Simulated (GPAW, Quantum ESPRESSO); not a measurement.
# Near-edge structure at the Cl K edge of ZrCl (P-3m1), part 2 of 5

Aim: the Cl K edge of ZrCl (P-3m1) by two routes, a Lanczos recursion (XSpectra) and a sum over empty bands (GPAW), to see which features are robust.

Quantum ESPRESSO 7.5 and GPAW 26.7.0; core-hole supercells, plane-wave PAW LDA.

So far. Step 2 (Ground state of the crystal (Quantum ESPRESSO)): The mesh shows no gap, so the system is treated as a metal and the core electron is put at the Fermi level (neutral cell). Step 3 (Spectrum without a core hole, Cl atom 3 (Quantum …): Main maxima below 24 eV (height): 1.3 eV (0.80), 3.6 eV (1.55), 6.8 eV (1.34), 8.7 eV (1.60), 10.2 eV (1.48), 19.6 eV (1.23) and 20.8 eV (1.20).

## 6. The atom with a core hole (Quantum ESPRESSO)

Level of this step: all-electron atom with a core hole and its PAW potential, LDA, scalar-relativistic (Quantum ESPRESSO).

The frozen core must hold the hole, so the absorber gets a data set of its own.

Cl.lda-nl-kjpaw-1sch.ld1.in

```
&input
   title='Cl', zed=17., rel=1, iswitch=3, dft='PZ',
   config='1s1 2s2 2p6 3s2 3p6 3d-1'
/
&inputp
   file_pseudopw='Cl.lda-nl-kjpaw-1sch.UPF', author='',
   lpaw=.true.,
   pseudotype=3,
   lloc=2,
   which_augfun='PSQ',
   rmatch_augfun_nc=.true.,
   nlcc=.true.,
   new_core_ps=.true.,
   rcore=1.3,
   tm=.true.,
   zval=8,
   lgipaw_reconstruction=.true., use_paw_as_gipaw=.true.
/
5
3S  1  0  2.00  0.00  1.20  1.30  0.0
3S  1  0  0.00  6.20  1.20  1.30  0.0
3P  2  1  6.00  0.00  1.30  1.60  0.0
3P  2  1  0.00  3.20  1.30  1.60  0.0
3D  3  2  0.00  1.50  1.10  1.10  0.0
```

Started as:

```sh
ld1.x < Cl.lda-nl-kjpaw-1sch.ld1.in > Cl.lda-nl-kjpaw-1sch.ld1.out
```

The program printed:

```text
     [... banner and references ...]
PAW data will be used for GIPAW calculation
     --------------------------- All-electron run ----------------------------

     Cl
     scalar relativistic calculation

     atomic number is 17.00
     dft =PZ   lsd =0 sic =0 latt =0  beta=0.20 tr2=1.0E-14
     Exchange-correlation= PZ
                           (   1   1   0   0   0   0   0)
     mesh =1157 r(mesh) = 101.16842 a.u. xmin = -7.00 dx = 0.01250
     1 Ry =  13.60569312 eV, c = 137.03599908

     n l     nl                  e(Ry)          e(Ha)          e(eV)
     1 0     1S 1( 1.00)      -214.4565      -107.2282     -2917.8290
     2 0     2S 1( 2.00)       -20.9292       -10.4646      -284.7562
     2 1     2P 1( 6.00)       -16.9142        -8.4571      -230.1290
[...]
final scf error:  8.5E-15 reached in  36 iterations

     Etot =    -712.933733 Ry,    -356.466867 Ha,   -9699.957589 eV

     Ekin =     714.722891 Ry,     357.361445 Ha,    9724.300320 eV
     Encl =   -1743.980913 Ry,    -871.990456 Ha,  -23728.069109 eV
     Eh   =     361.619279 Ry,     180.809639 Ha,    4920.080937 eV
     Exc  =     -45.294990 Ry,     -22.647495 Ha,    -616.269738 eV

     normalization and overlap integrals

     s(1S/1S) =  1.000000  <r> =   0.0896  <r2> =    0.0108  r(max) =   0.0588
     s(1S/2S) = -0.001298
     s(1S/3S) = -0.000424
     s(2S/2S) =  1.000000  <r> =   0.4258  <r2> =    0.2151  r(max) =   0.3471
     s(2S/3S) = -0.000231
     s(2P/2P) =  1.000000  <r> =   0.3790  <r2> =    0.1784  r(max) =   0.2806
     s(2P/3P) = -0.000172
     s(3S/3S) =  1.000000  <r> =   1.4379  <r2> =    2.4127  r(max) =   1.1964
     s(3P/3P) =  1.000000  <r> =   1.6620  <r2> =    3.3377  r(max) =   1.2895

[...]
final scf error:  8.5E-15 reached in  36 iterations

     Etot =    -712.933733 Ry,    -356.466867 Ha,   -9699.957589 eV

     Ekin =     714.722891 Ry,     357.361445 Ha,    9724.300320 eV
     Encl =   -1743.980913 Ry,    -871.990456 Ha,  -23728.069109 eV
     Eh   =     361.619279 Ry,     180.809639 Ha,    4920.080937 eV
     Exc  =     -45.294990 Ry,     -22.647495 Ha,    -616.269738 eV

     normalization and overlap integrals

     s(1S/1S) =  1.000000  <r> =   0.0896  <r2> =    0.0108  r(max) =   0.0588
     s(1S/2S) = -0.001298
     s(1S/3S) = -0.000424
     s(2S/2S) =  1.000000  <r> =   0.4258  <r2> =    0.2151  r(max) =   0.3471
     s(2S/3S) = -0.000231
     s(2P/2P) =  1.000000  <r> =   0.3790  <r2> =    0.1784  r(max) =   0.2806
     s(2P/3P) = -0.000172
     s(3S/3S) =  1.000000  <r> =   1.4379  <r2> =    2.4127  r(max) =   1.1964
     s(3P/3P) =  1.000000  <r> =   1.6620  <r2> =    3.3377  r(max) =   1.2895

     ------------------------ End of All-electron run ------------------------

     ---------------------- Testing the pseudopotential ----------------------

     Cl
     scalar relativistic calculation

     atomic number is 17.00   valence charge is  8.00
     dft = SLA  PZ   NOGX NOGC   lsd =0 sic =0 latt =0  beta=0.20 tr2=1.0E-14
     mesh =1157 r(mesh) = 101.16842 xmin = -7.00 dx = 0.01250

     n l     nl             e AE (Ry)        e PS (Ry)    De AE-PS (Ry)
     1 0     3S   1( 2.00)       -1.70167       -1.70168        0.00002
     2 1     3P   1( 6.00)       -0.77163       -0.77164        0.00001

     eps = 8.3E-17  iter =  4

     Etot =    -712.933733 Ry,    -356.466867 Ha,   -9699.957589 eV
     Etotps =   -78.621494 Ry,     -39.310747 Ha,   -1069.699917 eV

     Ekin =      52.885453 Ry,      26.442727 Ha,     719.543245 eV
     Encl =    -122.473888 Ry,     -61.236944 Ha,   -1666.342138 eV
     Ehrt =      36.261926 Ry,      18.130963 Ha,     493.368632 eV
     Ecxc =     -45.294984 Ry,     -22.647492 Ha,    -616.269656 eV
     (Ecc =      -0.379933 Ry,      -0.189966 Ha,      -5.169246 eV)

     ---------------------- End of pseudopotential test ----------------------
```

Wall time 0.67 s (1 MPI rank of Arm Neoverse V2, shared host); peak memory 0.12 GiB.

Removing the core electron and adding it to the valence shell costs the free atom 2820.4 eV.

## 7. Supercell with XCH, Cl atom 3 (Quantum ESPRESSO)

The holes are 5.8 Å apart. The excited electron is kept in the cell, where it fills the lowest empty states and screens the hole.

scf.in

```
&control
   calculation='scf', prefix='x', pseudo_dir='../pp', outdir='tmp', tprnfor=.true.
/
&system
   ibrav=0, nat=12, ntyp=3, nbnd=71
   ecutwfc=51, ecutrho=300
   occupations='smearing', smearing='mv', degauss=0.015
/
&electrons
   conv_thr=1.2e-07, electron_maxstep=120
   mixing_beta=0.5
/
ATOMIC_SPECIES
Zr 1.0 Zr.lda-spn-kjpaw.UPF
Cl0 1.0 Cl.lda-nl-kjpaw-1sch.UPF
Cl 1.0 Cl.lda-nl-kjpaw.UPF
CELL_PARAMETERS angstrom
  5.02081657 2.89876980 0.00000000
  0.00000000 -5.79753960 0.00000000
  0.00000000 0.00000000 -9.56814730
ATOMIC_POSITIONS crystal
Zr   0.00000000 0.66666667 0.63112519
Zr   0.33333333 0.33333333 0.63112519
Zr   0.66666667 0.00000000 0.63112519
Zr   0.33333333 0.00000000 0.36887481
Zr   0.66666667 0.66666667 0.36887481
Zr   0.00000000 0.33333333 0.36887481
Cl0  0.00000000 0.66666667 0.18094830
Cl   0.33333333 0.33333333 0.18094830
Cl   0.66666667 0.00000000 0.18094830
Cl   0.33333333 0.00000000 0.81905170
Cl   0.66666667 0.66666667 0.81905170
Cl   0.00000000 0.33333333 0.81905170
K_POINTS automatic
5 5 3 0 0 0
```

Started as:

```sh
OMP_NUM_THREADS=1 mpirun --oversubscribe --bind-to none -np 4 pw.x -nk 4 -in scf.in > scf.out
```

The program printed:

```text
     [... banner and references ...]
[banner, memory and clock lines left out]
using ibrav=0 with symmetry is DISCOURAGED, use correct ibrav instead

     G-vector sticks info

     bravais-lattice index     =            0
     lattice parameter (alat)  =      10.9558  a.u.
     unit-cell volume          =    1879.5009 (a.u.)^3
     number of atoms/cell      =           12
     number of atomic types    =            3
     number of electrons       =       115.00
     number of Kohn-Sham states=           71
     kinetic-energy cutoff     =      51.0000  Ry
     charge density cutoff     =     300.0000  Ry
     scf convergence threshold =      1.2E-07
     mixing beta               =       0.5000
     number of iterations used =            8  plain     mixing
     Exchange-correlation= SLA  PZ   NOGX NOGC
                           (   1   1   0   0   0   0   0)

     celldm(1)=  10.955762  celldm(2)=   0.000000  celldm(3)=   0.000000
     celldm(4)=   0.000000  celldm(5)=   0.000000  celldm(6)=   0.000000

     crystal axes: (cart. coord. in units of alat)
               a(1) = (   0.866025   0.500000   0.000000 )
               a(2) = (   0.000000  -1.000000   0.000000 )
               a(3) = (   0.000000   0.000000  -1.650381 )

     reciprocal axes: (cart. coord. in units 2 pi/alat)
               b(1) = (  1.154701  0.000000  0.000000 )
               b(2) = (  0.577350 -1.000000  0.000000 )
               b(3) = (  0.000000  0.000000 -0.605921 )

     PseudoPot. #1 for Zr:     Pseudo is Projector augmented-wave + core cor, Zval = 12.0

     PseudoPot. #2 for Cl:     Pseudo is Projector augmented-wave + core cor, Zval =  8.0

[...]
Davidson diagonalization with overlap
     ethr =  1.16E-09,  avg # of iterations =  3.2

     End of self-consistent calculation

          k = 0.0000 0.0000 0.0000 ( 11549 PWs)   bands (ev):

   -39.2276 -39.1467 -39.1381 -39.1381 -39.1063 -39.0892 -17.6852 -17.5320
   -17.5003 -17.5003 -17.4711 -17.4271 -17.4271 -17.2540 -17.2540 -17.1938
   -17.1938 -17.1909 -17.1682 -17.1350 -17.0277 -17.0277 -16.9408 -16.9408
[...]
7.0050   8.2018   8.4629   8.4629   9.0250   9.0644   9.0644   9.0726
    10.2612  10.2744  10.2744  10.5152  10.5152  10.7022  10.7022  10.7507
    10.7507  12.1916  12.3311  12.3311  12.8228  12.8229  12.9588

     [... bands of 11 further k-points ...]

     the Fermi energy is     9.8127 ev

!    total energy              =   -2258.31213822 Ry
     total all-electron energy =    -48454.460111 Ry
     estimated scf accuracy    <       0.00000006 Ry
     smearing contrib. (-TS)   =      -0.00297618 Ry
     internal energy E=F+TS    =   -2258.30916204 Ry

     The total energy is F=E-TS. E is the sum of the following terms:
     one-electron contribution =    -313.65469143 Ry
     hartree contribution      =     207.37854480 Ry
     xc contribution           =    -149.31834913 Ry
     ewald contribution        =    -518.40377493 Ry
     one-center paw contrib.   =   -1484.31089136 Ry

     convergence has been achieved in  11 iterations

     Forces acting on atoms (cartesian axes, Ry/au):

     atom    1 type  1   force =     0.00000000    0.00000000   -0.00504119
     atom    2 type  1   force =     0.00000000   -0.00000000   -0.00266031
     atom    3 type  1   force =     0.00000000    0.00000000   -0.00266031
[...]
atom   11 type  3   force =     0.00028005    0.00016168    0.01601579
     atom   12 type  3   force =     0.00000000   -0.00032337    0.01601579

     Total force =     0.095882     Total SCF correction =     0.000671

     XML data file, charge density, pseudopotentials, collected wavefunctions
```

Run time: 74 s. Hardware: 4 MPI ranks; peak memory 0.36 GiB; 4.9 min of CPU time.

Energy with the hole: -659256.515 eV, cores included.

[end of part 2 of 5]

[Banner, clock and machine lines of the logs are left out without a mark of their own.]

[Logs are printed without paths, hosts, clocks, repeated set-up lines and the standing remarks that a program may print on its own settings, such as how far it seeks lower states.]

[Hosts, paths, dates, database ids (printed as entryN), source tags and the programs' standing remarks are cut or masked in the printed files.]

[Lists of maxima count a maximum above −3 eV only where it reaches 4 % of the highest in the window and stands out from its surroundings by 2 % of it (1.5 % where it reaches 55 %); shoulders and weaker maxima are passed over, and of the rest the first, up to two pre-edge ones and the few strongest are named.]
